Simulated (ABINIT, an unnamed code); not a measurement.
# BAs (P6_3mc): G0W0 on several meshes in ABINIT

Aim: the GW shift of BAs (P6_3mc) against the k mesh.

Main program and level: ABINIT 10.8.3; LDA and many-body steps on it, plane waves.

## (1) The structure

Symmetry: P6_3mc, No. 186, hexagonal system. Conventional cell: a = 3.391 Å, b = 3.391 Å, c = 5.610 Å, α = 90.00°, β = 90.00°, γ = 120.00°. Nearest to B lie 4 As at 2.08 to 2.10 Å. Nearest to As lie 4 B at 2.08 to 2.10 Å. Farther neighbours are not listed.

The cell and positions are those that the Materials Project relaxed with its own functionals (PBE, PBE+U or r2SCAN), kept fixed. This is not the form that BAs usually takes at ambient conditions.

## (2) Empty states on the mesh, 3×3×2 mesh, 210 bands

This step: ABINIT 10.8.3; DFT, LDA, plane waves, norm-conserving pseudopotentials.

The sums over transitions need many empty states on a uniform mesh; this step solves for them.

File run.abi:

```
acell 3*1.0 Angstrom
rprim 
  3.390934005812 -0.000000000003 0.000000000000
  -1.695467002904 2.936634991591 0.000000000000
  0.000000000000 0.000000000000 5.609546000000
ntypat 2
znucl 5 33
natom 4
typat 1 1 2 2
xred 
  0.333333333333 0.666666666667 0.374676000000
  0.666666666667 0.333333333333 0.874676000000
  0.333333333333 0.666666666667 0.000323000000
  0.666666666667 0.333333333333 0.500323000000
pp_dirpath "pseudos"
pseudos "B.upf, As.upf"
ecut 44
ngkpt 3 3 2
nshiftk 1
shiftk 0 0 0
kptopt 1
chksymbreak 0
iscf -2
irdden 1
istwfk *1
nband 210
nbdbuf 18
tolwfr 1e-09
nstep 60
prtvol 0
indata_prefix "in"
outdata_prefix "out"
tmpdata_prefix "tmp"
```

The run is started by

```sh
> OMP_NUM_THREADS=1 mpirun -n 4 abinit run.abi > log
```

Numbers of over 12 decimals in the logs are rounded to 6 here.

What it wrote:

```text
.Version 10.8.3 of ABINIT. v10.8.2 released Aug 2026.

 Symmetries : space group P6_3 m c (#186); Bravais hP (primitive hexag.)
[... echo of the input left out ...]
== DATASET  1 ==================================================================
-   mpi_nproc: 4, omp_nthreads: 1 (-1 if OMP is not activated)

--- !DatasetInfo
iteration_state: {dtset: 1, }
dimensions: {natom: 4, nkpt: 6, mband: 210, nsppol: 1, nspinor: 1, nspden: 1, mpw: 5275, }
cutoff_energies: {ecut:  44.0, pawecutdg:  -1.0, }
[...]
4.35569    4.35569    4.38228    4.39938    4.39938    4.42924    4.44271    4.44271
   4.47363    4.50687    4.50757    4.50898    4.51552    4.51596    4.51970    4.52774
   4.53227    4.55139
 prteigrs : prtvol=0 or 1, do not print more k-points.

== END DATASET(S) ==============================================================
================================================================================

 -outvars: echo values of variables after computation  --------
            nband         210
             nkpt           6
          spgroup         186
 [... the other variables as echoed above ...]

 Calculation completed.
```

It took 79 s on 4 MPI ranks of Arm Neoverse V2, shared host; peak memory 0.41 GiB.

Numbers from this step:

```yaml
gap: 1.377 eV
k_of_the_valence_top: 0, 0, 0
k_of_the_conduction_bottom: 0.3333, 0.3333, 0
least_direct_gap: 2.029 eV
k_points_computed: 6
lowest_point_of_the_top_converged_band_above_the_valence_top: 104.9747 eV
```

On this mesh the gap is 1.377 eV.

The density comes from a self-consistent run that is not shown.

## (3) Screening, 3×3×2 mesh, 94 bands, screening to 141.5 eV

The RPA dielectric matrix is built and inverted for each q.

This step: RPA screening on LDA, plane waves, norm-conserving pseudopotentials.

run.abi, as its differences from that of step 2:

```diff
@@ -22,10 +22,11 @@
 chksymbreak 0
-iscf -2
-irdden 1
 istwfk *1
-nband 210
-nbdbuf 18
-tolwfr 1e-09
-nstep 60
-prtvol 0
+occopt 1
+irdwfk 1
+optdriver 3
+nband 94
+ecuteps 5.2
+inclvkb 2
+awtr 1
+symchi 1
 indata_prefix "in"
```

What it wrote:

```text
.Version 10.8.3 of ABINIT. v10.8.2 released Aug 2026.

 Symmetries : space group P6_3 m c (#186); Bravais hP (primitive hexag.)
[... echo of the input left out ...]
== DATASET  1 ==================================================================
-   mpi_nproc: 4, omp_nthreads: 1 (-1 if OMP is not activated)

--- !DatasetInfo
iteration_state: {dtset: 1, }
dimensions: {natom: 4, nkpt: 6, mband: 94, nsppol: 1, nspinor: 1, nspden: 1, mpw: 5275, }
cutoff_energies: {ecut:  44.0, pawecutdg:  -1.0, }
electrons: {nelect:   5.20000000E+01, charge:   0.00000000E+00, occopt:   1.00000000E+00, tsmear:   1.00000000E-02, }

 SCREENING: Calculation of the susceptibility and dielectric matrices

 Based on a program developped by R.W. Godby, V. Olevano, G. Onida, and L. Reining.
 Incorporated in ABINIT by V. Olevano, G.-M. Rignanese, and M. Torrent.
.Using double precision arithmetic ; gwpc =  8

[... cell and pseudopotentials left out ...]
--------------------------------------------------------------------------------

 ==== K-mesh for the wavefunctions ====
 Number of points in the irreducible wedge :     6
[... list of points left out ...]
 Together with 12 symmetry operations and time-reversal symmetry
 yields    18 points in the full Brillouin Zone.

 ==== Q-mesh for the screening function ====
 Number of points in the irreducible wedge :     6
[... list of points left out ...]
 Together with 12 symmetry operations and time-reversal symmetry
 yields    18 points in the full Brillouin Zone.

 setmesh: FFT mesh size selected  =    27x   27x   48
          total number of points  =        34992

 vcoul_init : cutoff-mode = AUXILIARY_FUNCTION
 q-points for optical limit:   1
     1)      0.000010    0.000020    0.000030

- screening: taking advantage of time-reversal symmetry
- Maximum band index for partially occupied states nbvw = 26
- Remaining bands to be divided among processors   nbcw = 68
- Number of bands treated by each node ~17

 Number of electrons calculated from density =   52.0000; Expected =   52.0000
 average of density, n =  0.137946
 r_s =    1.2006
 omega_plasma =   35.8270 [eV]

 calculating chi0 at frequencies [eV] :
  1    0.000000E+00    0.000000E+00
  2    0.000000E+00    3.582700E+01

--------------------------------------------------------------------------------
  q-point number  1        q = ( 0.000000, 0.000000, 0.000000) [r.l.u.]
--------------------------------------------------------------------------------
[... chi0 elements left out ...]
 For q-point:  0.000010 0.000020 0.000030
  dielectric constant =  14.0730
  dielectric constant without local fields =  15.6358

  Average fulfillment of the sum rule on Im[epsilon] for q-point    1 :     33.11  [%]
[... wings left out ...]
  q-point number  2        q = ( 0.333333, 0.000000, 0.000000) [r.l.u.]
--------------------------------------------------------------------------------
[... chi0 elements left out ...]
  Average fulfillment of the sum rule on Im[epsilon] for q-point    2 :     35.46  [%]

 [... 4 further q-points ...]
```

Elapsed: 18 s, on 4 MPI ranks; peak memory 1 GiB; 71 s of CPU time.

Numbers from this step:

| Property | Result |
| --- | --- |
| ε∞ with local fields, on this mesh, along the program's q direction | 14.07 |
| the same without local fields | 15.64 |
| plasma frequency | 35.83 eV |
| plane waves in the screening matrix | 233 |

Local fields lower ε∞ by 10 %. On a Γ-centred mesh this coarse the value itself is usually too large, while a short band sum pulls it down.

## (4) 3×3×2

The self-energy is evaluated for the states that the input lists, and the levels follow from it, in one-shot runs by the linearised quasiparticle equation.

This step: G0W0 on LDA, plane waves, norm-conserving pseudopotentials.

run.abi, as its differences from that of step 3:

```diff
@@ -25,8 +25,17 @@
 irdwfk 1
-optdriver 3
+optdriver 4
 nband 94
+gwcalctyp 0
+ecutsigx 44
+symsigma 1
+nkptgw 2
+kptgw 
+  0.0000000000 0.0000000000 0.0000000000
+  0.3333333333 0.3333333333 0.0000000000
+bdgw 
+  25 29
+  24 29
 ecuteps 5.2
-inclvkb 2
-awtr 1
-symchi 1
+irdscr 1
+ppmodel 1
 indata_prefix "in"
```

What it wrote:

```text
.Version 10.8.3 of ABINIT. v10.8.2 released Aug 2026.

 Symmetries : space group P6_3 m c (#186); Bravais hP (primitive hexag.)
[... echo of the input left out ...]
== DATASET  1 ==================================================================
-   mpi_nproc: 4, omp_nthreads: 1 (-1 if OMP is not activated)

--- !DatasetInfo
iteration_state: {dtset: 1, }
dimensions: {natom: 4, nkpt: 6, mband: 94, nsppol: 1, nspinor: 1, nspden: 1, mpw: 5275, }
cutoff_energies: {ecut:  44.0, pawecutdg:  -1.0, }
electrons: {nelect:   5.20000000E+01, charge:   0.00000000E+00, occopt:   1.00000000E+00, tsmear:   1.00000000E-02, }

 SIGMA: Calculation of the GW corrections

 Based on a program developped by R.W. Godby, V. Olevano, G. Onida, and L. Reining.
 Incorporated in ABINIT by V. Olevano, G.-M. Rignanese, and M. Torrent.
.Using double precision arithmetic ; gwpc =  8

[... cell and pseudopotentials left out ...]
--------------------------------------------------------------------------------

 ==== K-mesh for the wavefunctions ====
 Number of points in the irreducible wedge :     6
[... list of points left out ...]
 Together with 12 symmetry operations and time-reversal symmetry
 yields    18 points in the full Brillouin Zone.

 ==== Q-mesh for screening function ====
 Number of points in the irreducible wedge :     6
[... list of points left out ...]
 Together with 12 symmetry operations and time-reversal symmetry
 yields    18 points in the full Brillouin Zone.

 vcoul_init : cutoff-mode = AUXILIARY_FUNCTION
 q-points for optical limit:   1
     1)      0.000010    0.000020    0.000030
 setmesh: FFT mesh size selected  =    36x   36x   64
          total number of points  =        82944

 Number of electrons calculated from density =   52.0000; Expected =   52.0000
 average of density, n =  0.137946
 r_s =    1.2006
 omega_plasma =   35.8270 [eV]

 === KS Band Gaps ===
  >>>> For spin  1
   Minimum direct gap =   2.0288 [eV], located at k-point      :   0.0000  0.0000  0.0000
   Fundamental gap    =   1.3774 [eV], Top of valence bands at :   0.0000  0.0000  0.0000
                                       Bottom of conduction at :   0.3333  0.3333  0.0000
 SIGMA fundamental parameters:
 PLASMON POLE MODEL  1
 number of plane-waves for SigmaX                 5275
 number of plane-waves for SigmaC and W            233
 number of plane-waves for wavefunctions          5275
 number of bands                                    94
 number of independent spin polarizations            1
 number of spinorial components                      1
 number of k-points in IBZ                           6
 number of q-points in IBZ                           6
 number of symmetry operations                      12
 number of k-points in BZ                           18
 number of q-points in BZ                           18
 number of frequencies for dSigma/dE                 9
 frequency step for dSigma/dE [eV]                0.25
 number of omega for Sigma on real axis              0
 max omega for Sigma on real axis  [eV]           0.00
 zcut for avoiding poles [eV]                     0.10

 EPSILON^-1 parameters (SCR file):
 dimension of the eps^-1 matrix on file            233
 dimension of the eps^-1 matrix used               233
 number of plane-waves for wavefunctions          5275
 number of bands                                    94
 number of q-points in IBZ                           6
 number of frequencies                               2
 number of real frequencies                          1
 number of imag frequencies                          1

 matrix elements of self-energy operator (all in [eV])

 Perturbative Calculation

--- !SelfEnergy_ee
iteration_state: {dtset: 1, }
kpoint     : [   0.000,    0.000,    0.000, ]
spin       : 1
KS_gap     :    2.029
QP_gap     :    2.708
Delta_QP_KS:    0.680
data: !SigmaeeData |
     Band     E0 <VxcDFT>   SigX SigC(E0)      Z dSigC/dE  Sig(E)    E-E0       E
       25   7.671 -14.446 -15.805   1.508   0.806  -0.240 -14.326   0.121   7.792
       26   7.671 -14.446 -15.805   1.508   0.806  -0.240 -14.326   0.121   7.792
       27   9.700 -13.516  -8.127  -4.395   0.806  -0.241 -12.715   0.800  10.500
       28  10.385 -12.997  -7.858  -3.986   0.811  -0.233 -12.061   0.936  11.321
       29  10.385 -12.997  -7.858  -3.986   0.811  -0.233 -12.061   0.936  11.321

--- !SelfEnergy_ee
iteration_state: {dtset: 1, }
kpoint     : [   0.333,    0.333,    0.000, ]
spin       : 1
KS_gap     :    5.814
QP_gap     :    6.513
Delta_QP_KS:    0.699
data: !SigmaeeData |
     Band     E0 <VxcDFT>   SigX SigC(E0)      Z dSigC/dE  Sig(E)    E-E0       E
       24   3.000 -12.834 -15.443   2.458   0.795  -0.258 -12.954  -0.121   2.879
       25   3.000 -12.834 -15.443   2.458   0.795  -0.258 -12.954  -0.121   2.879
       26   3.235 -12.875 -15.439   2.396   0.796  -0.256 -13.009  -0.134   3.101
       27   9.049 -10.480  -5.915  -3.880   0.824  -0.213  -9.915   0.565   9.614
       28  13.592 -13.579  -6.965  -5.312   0.785  -0.274 -12.557   1.022  14.614
       29  13.592 -13.579  -6.965  -5.312   0.785  -0.274 -12.557   1.022  14.614

== END DATASET(S) ==============================================================
================================================================================

 -outvars: echo values of variables after computation  --------
           etotal      0.0000000000E+00
            nband          94
             nkpt           6
          spgroup         186
 [... the other variables as echoed above ...]

 Calculation completed.
```

It took 6.9 s on 4 MPI ranks; peak memory 0.76 GiB; 27 s of CPU time.

This step gave:

- G0W0 gap on the points computed: 1.822 eV
- starting gap on the mesh: 1.377 eV
- k of the valence top: 0, 0, 0
- k of the conduction bottom: 0.3333, 0.3333, 0
- Z at the valence top: 0.806
- Z at the conduction bottom: 0.824
- least direct G0W0 gap on the computed points: 2.708 eV

The gap on the mesh goes from 1.38 eV to 1.82 eV, a correction of +0.44 eV.

## (5) Empty states on the mesh, 6×6×4 mesh, 102 bands

This step: DFT, LDA, plane waves, norm-conserving pseudopotentials.

run.abi, as its differences from that of step 4:

```diff
@@ -17,3 +17,3 @@
 ecut 44
-ngkpt 3 3 2
+ngkpt 6 6 4
 nshiftk 1
@@ -22,20 +22,10 @@
 chksymbreak 0
+iscf -2
+irdden 1
 istwfk *1
-occopt 1
-irdwfk 1
-optdriver 4
-nband 94
-gwcalctyp 0
-ecutsigx 44
-symsigma 1
-nkptgw 2
-kptgw 
-  0.0000000000 0.0000000000 0.0000000000
-  0.3333333333 0.3333333333 0.0000000000
-bdgw 
-  25 29
-  24 29
-ecuteps 5.2
-irdscr 1
-ppmodel 1
+nband 102
+nbdbuf 8
+tolwfr 1e-09
+nstep 60
+prtvol 0
 indata_prefix "in"
```

What it wrote:

```text
.Version 10.8.3 of ABINIT. v10.8.2 released Aug 2026.

 Symmetries : space group P6_3 m c (#186); Bravais hP (primitive hexag.)
[... echo of the input left out ...]
== DATASET  1 ==================================================================
-   mpi_nproc: 4, omp_nthreads: 1 (-1 if OMP is not activated)

--- !DatasetInfo
iteration_state: {dtset: 1, }
dimensions: {natom: 4, nkpt: 21, mband: 102, nsppol: 1, nspinor: 1, nspden: 1, mpw: 5276, }
cutoff_energies: {ecut:  44.0, pawecutdg:  -1.0, }
[...]
2.05596    2.05596    2.07405    2.07477    2.13964    2.13964    2.18820    2.21858
   2.21858    2.22665    2.27540    2.28037    2.30060    2.30060    2.33511    2.33511
   2.37994    2.38125    2.38126    2.39280    2.39306    2.39313
 prteigrs : prtvol=0 or 1, do not print more k-points.

== END DATASET(S) ==============================================================
================================================================================

 -outvars: echo values of variables after computation  --------
            nband         102
             nkpt          21
          spgroup         186
 [... the other variables as echoed above ...]

 Calculation completed.
```

The job ended after 81 s (4 MPI ranks; peak memory 0.47 GiB).

Numbers from this step:

| Property | Result |
| --- | --- |
| gap | 1.102 eV |
| k of the valence top | 0, 0, 0 |
| k of the conduction bottom | 0.5, 0, 0 |
| least direct gap | 2.029 eV |
| k points computed | 21 |
| lowest point of the top converged band, above the valence top | 54.0565 eV |

On this mesh the gap is 1.102 eV.

## (6) Screening, 6×6×4 mesh, 94 bands, screening to 141.5 eV

This step: RPA screening on LDA, plane waves, norm-conserving pseudopotentials.

run.abi, as its differences from that of step 5:

```diff
@@ -22,10 +22,11 @@
 chksymbreak 0
-iscf -2
-irdden 1
 istwfk *1
-nband 102
-nbdbuf 8
-tolwfr 1e-09
-nstep 60
-prtvol 0
+occopt 1
+irdwfk 1
+optdriver 3
+nband 94
+ecuteps 5.2
+inclvkb 2
+awtr 1
+symchi 1
 indata_prefix "in"
```

What it wrote:

```text
.Version 10.8.3 of ABINIT. v10.8.2 released Aug 2026.

 Symmetries : space group P6_3 m c (#186); Bravais hP (primitive hexag.)
[... echo of the input left out ...]
== DATASET  1 ==================================================================
-   mpi_nproc: 4, omp_nthreads: 1 (-1 if OMP is not activated)

--- !DatasetInfo
iteration_state: {dtset: 1, }
dimensions: {natom: 4, nkpt: 21, mband: 94, nsppol: 1, nspinor: 1, nspden: 1, mpw: 5276, }
cutoff_energies: {ecut:  44.0, pawecutdg:  -1.0, }
electrons: {nelect:   5.20000000E+01, charge:   0.00000000E+00, occopt:   1.00000000E+00, tsmear:   1.00000000E-02, }

 SCREENING: Calculation of the susceptibility and dielectric matrices

 Based on a program developped by R.W. Godby, V. Olevano, G. Onida, and L. Reining.
 Incorporated in ABINIT by V. Olevano, G.-M. Rignanese, and M. Torrent.
.Using double precision arithmetic ; gwpc =  8

[... cell and pseudopotentials left out ...]
--------------------------------------------------------------------------------

 ==== K-mesh for the wavefunctions ====
 Number of points in the irreducible wedge :    21
[... list of points left out ...]
 Together with 12 symmetry operations and time-reversal symmetry
 yields   144 points in the full Brillouin Zone.

 ==== Q-mesh for the screening function ====
 Number of points in the irreducible wedge :    21
[... list of points left out ...]
 Together with 12 symmetry operations and time-reversal symmetry
 yields   144 points in the full Brillouin Zone.

 setmesh: FFT mesh size selected  =    27x   27x   48
          total number of points  =        34992

 vcoul_init : cutoff-mode = AUXILIARY_FUNCTION
 q-points for optical limit:   1
     1)      0.000010    0.000020    0.000030

- screening: taking advantage of time-reversal symmetry
- Maximum band index for partially occupied states nbvw = 26
- Remaining bands to be divided among processors   nbcw = 68
- Number of bands treated by each node ~17

 Number of electrons calculated from density =   52.0000; Expected =   52.0000
 average of density, n =  0.137946
 r_s =    1.2006
 omega_plasma =   35.8270 [eV]

 calculating chi0 at frequencies [eV] :
  1    0.000000E+00    0.000000E+00
  2    0.000000E+00    3.582700E+01

--------------------------------------------------------------------------------
  q-point number  1        q = ( 0.000000, 0.000000, 0.000000) [r.l.u.]
--------------------------------------------------------------------------------
[... chi0 elements left out ...]
 For q-point:  0.000010 0.000020 0.000030
  dielectric constant =   9.9637
  dielectric constant without local fields =  11.0045

  Average fulfillment of the sum rule on Im[epsilon] for q-point    1 :     33.16  [%]
[... wings left out ...]
  q-point number  2        q = ( 0.166667, 0.000000, 0.000000) [r.l.u.]
--------------------------------------------------------------------------------
[... chi0 elements left out ...]
  Average fulfillment of the sum rule on Im[epsilon] for q-point    2 :     38.42  [%]

 [... 19 further q-points ...]
```

It took 5.6 min on 4 MPI ranks; peak memory 2.7 GiB.

Numbers from this step:

* ε∞ with local fields, on this mesh, along the program's q direction: 9.964
* the same without local fields: 11.00
* plasma frequency: 35.83 eV
* plane waves in the screening matrix: 233

[end of part 1 of 2]

[Paths, hosts, dates, memory and timing lines, banners, echoed tables and standing remarks are left out of the program output.]

[Logs are printed without paths, hosts, clocks, repeated set-up lines and the standing remarks that a program may print on its own settings, such as how far it seeks lower states.]

[Runs of the session that timed out or met a known fault of the program may be left out.]

[Hosts, paths, dates, database ids (printed as entryN), source tags and the programs' standing remarks are cut or masked in the printed files.]

[G0W0 gaps are taken among the corrected bands and points alone; a level outside them can change the order at an edge.]

[Where the unnamed code stands beside ABINIT at settings called matched, ABINIT's density can come from a denser mesh and the files from another edition; pairs whose starting gaps differed by over 0.03 eV were left out, so agreement reads better than it is.]
